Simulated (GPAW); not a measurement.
# SrGaGeH (P3m1): changed settings of a GW run in GPAW

A base run on SrGaGeH (P3m1), then changed inputs.

Main program and level: GPAW 26.7.0; LDA and many-body steps on it, plane waves.

### Step 1. The starting structure

Symmetry: P3m1, No. 156, trigonal system. Conventional cell: a = 4.250 Å, b = 4.250 Å, c = 5.021 Å, α = 90.00°, β = 90.00°, γ = 120.00°. Nearest to Sr lie 3 H at 2.50 Å. Nearest to Ga lie 1 H at 1.76 Å and 3 Ge at 2.53 Å. Nearest to Ge lie 3 Ga at 2.53 Å. Nearest to H lie 1 Ga at 1.76 Å and 3 Sr at 2.50 Å. Farther neighbours are not listed.

Structure file:

```xyz
4
Lattice="4.2502 0.0000 0.0000 -2.1251 3.6808 0.0000 0.0000 0.0000 5.0207" Properties=species:S:1:pos:R:3 pbc="T T T"
Sr    0.0000    2.4539    0.0000
Ga    0.0000    0.0000    2.7950
Ge    2.1251    1.2269    2.1850
H     0.0000    0.0000    4.5523
```

The cell and positions come from the Crystallography Open Database and are kept as given unless a step says otherwise.

### Step 2. Base

This step: GPAW 26.7.0; G0W0 on LDA, plane waves, PAW.

G0W0 replaces the xc potential by the self-energy, built once from these orbitals. Only a window of levels is corrected, while the sums run over the empty bands that the input names.

The input, run.py:

```python
import json
import numpy as np
from gpaw.mpi import world
from gpaw.response.g0w0 import G0W0

gw = G0W0('full.gpw',
    filename='gw',
    kpts=[0, 1],
    bands=(7, 11),
    ecut=39,
    nbands=43,
    integrate_gamma='WS',
    ppa=True)
gw.calculate()
res = {mode: {k: v for k, v in r.items() if k != 'sigma_eskwn'}
       for mode, r in gw.all_results.items()}

if world.rank == 0:
    with open('result.json', 'w') as f:
        json.dump(res, f, default=lambda x: x.tolist())
```

Started as:

```sh
$ mpirun -n 4 gpaw python run.py
```

Numbers of over 12 decimals in the logs are rounded to 6 here.

The log of the run:

```text
Using integrator: PointIntegrator
FrequencyGridDescriptor(from 0.000+0.000j to 0.000+27.211j eV, 2 points)
Nonperiodic BCs:  [False False False]
Using integrator: PointIntegrator
FrequencyGridDescriptor(from 0.000+0.000j to 0.000+27.211j eV, 2 points)
Nonperiodic BCs:  [False False False]
  ___  _ _ _
 |   || | | |
 | | || | | |
 |__ ||_____|
 |___|

BZ k-points: Symmetries present (total): 6

  [... matrices ...]
18 k-points: 3 x 3 x 2 Monkhorst-Pack grid + [0.000000,0.000000,1/4]
6 k-points in the irreducible part of the Brillouin zone
       k-points in crystal coordinates                weights
   0:     0.00000000    0.00000000    0.00000000          1/18
   1:     0.00000000    0.00000000    0.50000000          1/18
   2:     0.33333333    0.00000000    0.00000000          6/18
   3:     0.33333333    0.00000000    0.50000000          6/18
   4:     0.33333333    0.33333333    0.00000000          2/18
   5:     0.33333333    0.33333333    0.50000000          2/18

Distributing spins, k-points and bands (1 x 2 x 4) over 4 processes
Number of blocks: 1

Quasi particle states:
k-points (IBZ indices): [0, 1]
Band range: (7, 11)
  [... matrices ...]
Computational parameters:
Plane wave cut-off: 39 eV
Number of bands: 43
Coulomb cutoff: None
Broadening: 0.1 eV

fxc modes: GW
Kernel: RPA
Using Godby-Needs plasmon-pole approximation:
  Fitting energy: i*E0, E0 = 1.000 Hartree
Summing all q:

Calculating screened Coulomb potential
No Coulomb truncation
FrequencyGridDescriptor(from 0.000+0.000j to 0.000+27.211j eV, 2 points)
Removing empty qpoint cache files...

Calculating chi0 body with:
    Ground state adapter containing:
    Number of spins: 1
    Number of kpoints: 18
    Number of irreducible kpoints: 6
    Number of completely occupied states: 9
    Number of partially occupied states: 9
    Occupied states memory: 2.574921 M / cpu

    Linear response parametrization:
    q_c: [0.0, 0.0, 0.0]
    Number of frequency points: 2
    Planewave cutoff: 39.0
    Number of bands: 43
    Number of planewaves: 41
    Broadening (eta): 1e-06
    comm.size: 4
    kncomm.size: 4
    blockcomm.size: 1

    Memory estimate of potentially large arrays:
        chi0_wGG: 0.051300 M / cpu
Integrating chi0 body.

Symmetries of q_c:
    Direct symmetries (Uq -> q): 6
    Indirect symmetries (TUq -> q): 6
In total 12 allowed symmetries.

  [... matrices ...]
6 groups of equivalent kpoints. 66.666667% reduction.

Integral kind: response function
Integrating chi0 head and wings.

Symmetries of q_c:
    Direct symmetries (Uq -> q): 6
    Indirect symmetries (TUq -> q): 6
In total 12 allowed symmetries.

  [... matrices ...]
6 groups of equivalent kpoints. 66.666667% reduction.

Integral kind: response function wings

Calculating chi0 body with:
    Ground state adapter containing:
    Number of spins: 1
    Number of kpoints: 18
    Number of irreducible kpoints: 6
    Number of completely occupied states: 9
    Number of partially occupied states: 9
    Occupied states memory: 2.574921 M / cpu

[... the further q-points ...]

Results:
f:      Occupation numbers
eps:     KS-eigenvalues [eV]
vxc:     KS vxc [eV]
exx:     Exact exchange [eV]
sigma:   Self-energies [eV]
dsigma:  Self-energy derivatives
Z:       Renormalization factors
qp:      QP-energies [eV]

k-point 0 (0): (0.000, 0.000, 0.000)                GW
band       f     eps     vxc     exx   sigma  dsigma       Z      qp
                                                                   GW
   7   1.000   4.943 -12.759 -13.767   1.574  -0.259   0.794   5.393
   8   1.000   4.943 -12.759 -13.767   1.574  -0.259   0.794   5.393
   9   0.000   6.128 -13.411  -8.938  -3.131  -0.262   0.793   7.191
  10   0.000   8.873 -12.322  -7.602  -3.669  -0.264   0.791   9.705

k-point 1 (1): (0.000, 0.000, 0.500)                GW
band       f     eps     vxc     exx   sigma  dsigma       Z      qp
                                                                   GW
   7   1.000   5.447 -13.386 -14.448   1.650  -0.256   0.796   5.915
   8   1.000   5.542 -12.047 -13.112   1.493  -0.263   0.792   5.880
   9   0.000   5.761 -15.053 -10.318  -3.071  -0.260   0.794   7.082
  10   0.000   7.314 -11.899  -7.329  -3.404  -0.250   0.800   8.247
```

Wall time 7.8 s (4 MPI ranks of Arm Neoverse V1, shared host); peak memory 1.1 GiB; 31 s of CPU time.

Numbers from this step:

| Quantity | Value |
| --- | --- |
| G0W0 gap on the points computed | 1.168 eV |
| least direct G0W0 gap on the computed points | 1.168 eV |
| Z at the valence top | 0.7960 |
| Z at the conduction bottom | 0.7938 |
| starting gap on the mesh | 0.2190 eV |
| k of the valence top | 0, 0, 0.5 |
| k of the conduction bottom | 0, 0, 0.5 |

The gap on the mesh goes from 0.22 eV to 1.17 eV, a correction of +0.95 eV.

### Step 3. Treatment of q = 0

Edit run.py of step 2 so:

```diff
@@ -9,5 +9,5 @@
     bands=(7, 11),
-    ecut=39,
-    nbands=43,
-    integrate_gamma='WS',
+    ecut=52,
+    nbands=66,
+    integrate_gamma='reciprocal',
     ppa=True)
```

Started as:

```sh
$ mpirun -n 4 gpaw python run.py
```

The log of the run:

```text
Using integrator: PointIntegrator
FrequencyGridDescriptor(from 0.000+0.000j to 0.000+27.211j eV, 2 points)
Nonperiodic BCs:  [False False False]
Using integrator: PointIntegrator
FrequencyGridDescriptor(from 0.000+0.000j to 0.000+27.211j eV, 2 points)
Nonperiodic BCs:  [False False False]
  ___  _ _ _
 |   || | | |
 | | || | | |
 |__ ||_____|
 |___|

BZ k-points: Symmetries present (total): 6

  [... matrices ...]
18 k-points: 3 x 3 x 2 Monkhorst-Pack grid + [0.000000,0.000000,1/4]
6 k-points in the irreducible part of the Brillouin zone
       k-points in crystal coordinates                weights
   0:     0.00000000    0.00000000    0.00000000          1/18
   1:     0.00000000    0.00000000    0.50000000          1/18
   2:     0.33333333    0.00000000    0.00000000          6/18
   3:     0.33333333    0.00000000    0.50000000          6/18
   4:     0.33333333    0.33333333    0.00000000          2/18
   5:     0.33333333    0.33333333    0.50000000          2/18

Distributing spins, k-points and bands (1 x 2 x 4) over 4 processes
Number of blocks: 1

Quasi particle states:
k-points (IBZ indices): [0, 1]
Band range: (7, 11)
  [... matrices ...]
Computational parameters:
Plane wave cut-off: 52 eV
Number of bands: 66
Coulomb cutoff: None
Broadening: 0.1 eV

fxc modes: GW
Kernel: RPA
Using Godby-Needs plasmon-pole approximation:
  Fitting energy: i*E0, E0 = 1.000 Hartree
Summing all q:

Calculating screened Coulomb potential
No Coulomb truncation
FrequencyGridDescriptor(from 0.000+0.000j to 0.000+27.211j eV, 2 points)
Removing empty qpoint cache files...

Calculating chi0 body with:
    Ground state adapter containing:
    Number of spins: 1
    Number of kpoints: 18
    Number of irreducible kpoints: 6
    Number of completely occupied states: 9
[...]
q_c: [0.0, 0.0, 0.0]
    Number of frequency points: 2
    Planewave cutoff: 52.0
    Number of bands: 66
    Number of planewaves: 71
    Broadening (eta): 1e-06
    comm.size: 4
    kncomm.size: 4
    blockcomm.size: 1

    Memory estimate of potentially large arrays:
        chi0_wGG: 0.153839 M / cpu
Integrating chi0 body.

Symmetries of q_c:
    Direct symmetries (Uq -> q): 6
    Indirect symmetries (TUq -> q): 6
In total 12 allowed symmetries.

  [... matrices ...]
6 groups of equivalent kpoints. 66.666667% reduction.

Integral kind: response function
Integrating chi0 head and wings.

Symmetries of q_c:
    Direct symmetries (Uq -> q): 6
    Indirect symmetries (TUq -> q): 6
In total 12 allowed symmetries.

  [... matrices ...]
6 groups of equivalent kpoints. 66.666667% reduction.

Integral kind: response function wings

Calculating chi0 body with:
    Ground state adapter containing:
    Number of spins: 1
    Number of kpoints: 18
    Number of irreducible kpoints: 6
    Number of completely occupied states: 9
    Number of partially occupied states: 9
    Occupied states memory: 2.574921 M / cpu

[... the further q-points ...]

Results:
f:      Occupation numbers
eps:     KS-eigenvalues [eV]
vxc:     KS vxc [eV]
exx:     Exact exchange [eV]
sigma:   Self-energies [eV]
dsigma:  Self-energy derivatives
Z:       Renormalization factors
qp:      QP-energies [eV]

k-point 0 (0): (0.000, 0.000, 0.000)                GW
band       f     eps     vxc     exx   sigma  dsigma       Z      qp
                                                                   GW
   7   1.000   4.943 -12.759 -13.767   1.254  -0.260   0.794   5.139
   8   1.000   4.943 -12.759 -13.767   1.254  -0.260   0.794   5.139
   9   0.000   6.128 -13.411  -8.938  -3.291  -0.262   0.792   7.065
[...]
k-point 1 (1): (0.000, 0.000, 0.500)                GW
band       f     eps     vxc     exx   sigma  dsigma       Z      qp
                                                                   GW
[...]
9   0.000   5.761 -15.053 -10.318  -3.218  -0.260   0.794   6.966
  10   0.000   7.314 -11.899  -7.329  -3.576  -0.250   0.800   8.109
```

Elapsed: 9.6 s, on 4 MPI ranks; peak memory 1.3 GiB.

This step gave:

| Item | Value |
| --- | --- |
| G0W0 gap on the points computed | 1.309 eV |
| least direct G0W0 gap on the computed points | 1.309 eV |
| Z at the valence top | 0.7948 |
| Z at the conduction bottom | 0.7936 |
| starting gap on the mesh | 0.2190 eV |
| k of the valence top | 0, 0, 0.5 |
| k of the conduction bottom | 0, 0, 0.5 |

Against G0W0 in GPAW (3×3×2 mesh, 43 bands, screening to 39 eV, Godby-Needs plasmon pole), the gap moves by +0.141 eV.

### Step 4. Bands and relbands together

Edit run.py of step 3 so:

```diff
@@ -11,4 +11,5 @@
     nbands=66,
-    integrate_gamma='reciprocal',
-    ppa=True)
+    integrate_gamma='WS',
+    ppa=True,
+    relbands=(-1, 1))
 gw.calculate()
```

Started as:

```sh
$ mpirun -n 4 gpaw python run.py
```

The log of the run:

```text
Using integrator: PointIntegrator
FrequencyGridDescriptor(from 0.000+0.000j to 0.000+27.211j eV, 2 points)
Nonperiodic BCs:  [False False False]
Using integrator: PointIntegrator
FrequencyGridDescriptor(from 0.000+0.000j to 0.000+27.211j eV, 2 points)
Nonperiodic BCs:  [False False False]

--- the script ended with ---
ValueError: Use bands or relbands!
```

Run time: 12 s. Hardware: 4 MPI ranks; peak memory 0.57 GiB.

The run stopped with an error after 12 s.

The program's words: ValueError: Use bands or relbands!

The fault put into this input: bands and relbands together.

### Step 5. The runs together

Times are wall times on 4 MPI ranks of Arm Neoverse V1, shared host, good to a factor of about two.

```csv
run,mesh,bands,screening cutoff (eV),DFT gap (eV),gap on the mesh (eV),direct (eV),time
base,3×3×2,43,39,0.219,1.168,1.168,7.8 s
treatment of q = 0,3×3×2,66,52,0.219,1.309,1.309,9.6 s
```

### Step 6. Outcome

```json
{"base": "1.168 eV", "treatment of q = 0": "1.309 eV", "known limits": "not at the basis limit; no spin-orbit coupling; coarse k mesh"}
```

What this shows: Treatment of q = 0: +0.141 eV against base (keys changed: ecut_chi, nbands and integrate_gamma; the shift is their joint effect). Bands and cutoff are finite, so the gap is not at the basis limit. The miss can reach some tenths of an eV and take either sign; the mesh is an error of its own. These stock PAW sets were not made for GW; the filled d or f shell of Ga and Ge lies in the frozen core, which bears on start and correction. In the G0W0 runs levels were corrected at 2 k points alone, so a gap called «on the mesh» is the least over those, and an edge elsewhere would be missed. The 3×3×2 mesh is coarse for this cell, which bears on the long-range parts of exchange and screening. The many-body steps are scalar-relativistic: spin-orbit coupling is not in them.

[Paths, hosts, dates, memory and timing lines, banners, echoed tables and standing remarks are left out of the program output.]

[Logs are printed without paths, hosts, clocks, repeated set-up lines and the standing remarks that a program may print on its own settings, such as how far it seeks lower states.]

[Runs of the session that timed out or met a known fault of the program may be left out.]

[Hosts, paths, dates, database ids (printed as entryN), source tags and the programs' standing remarks are cut or masked in the printed files.]
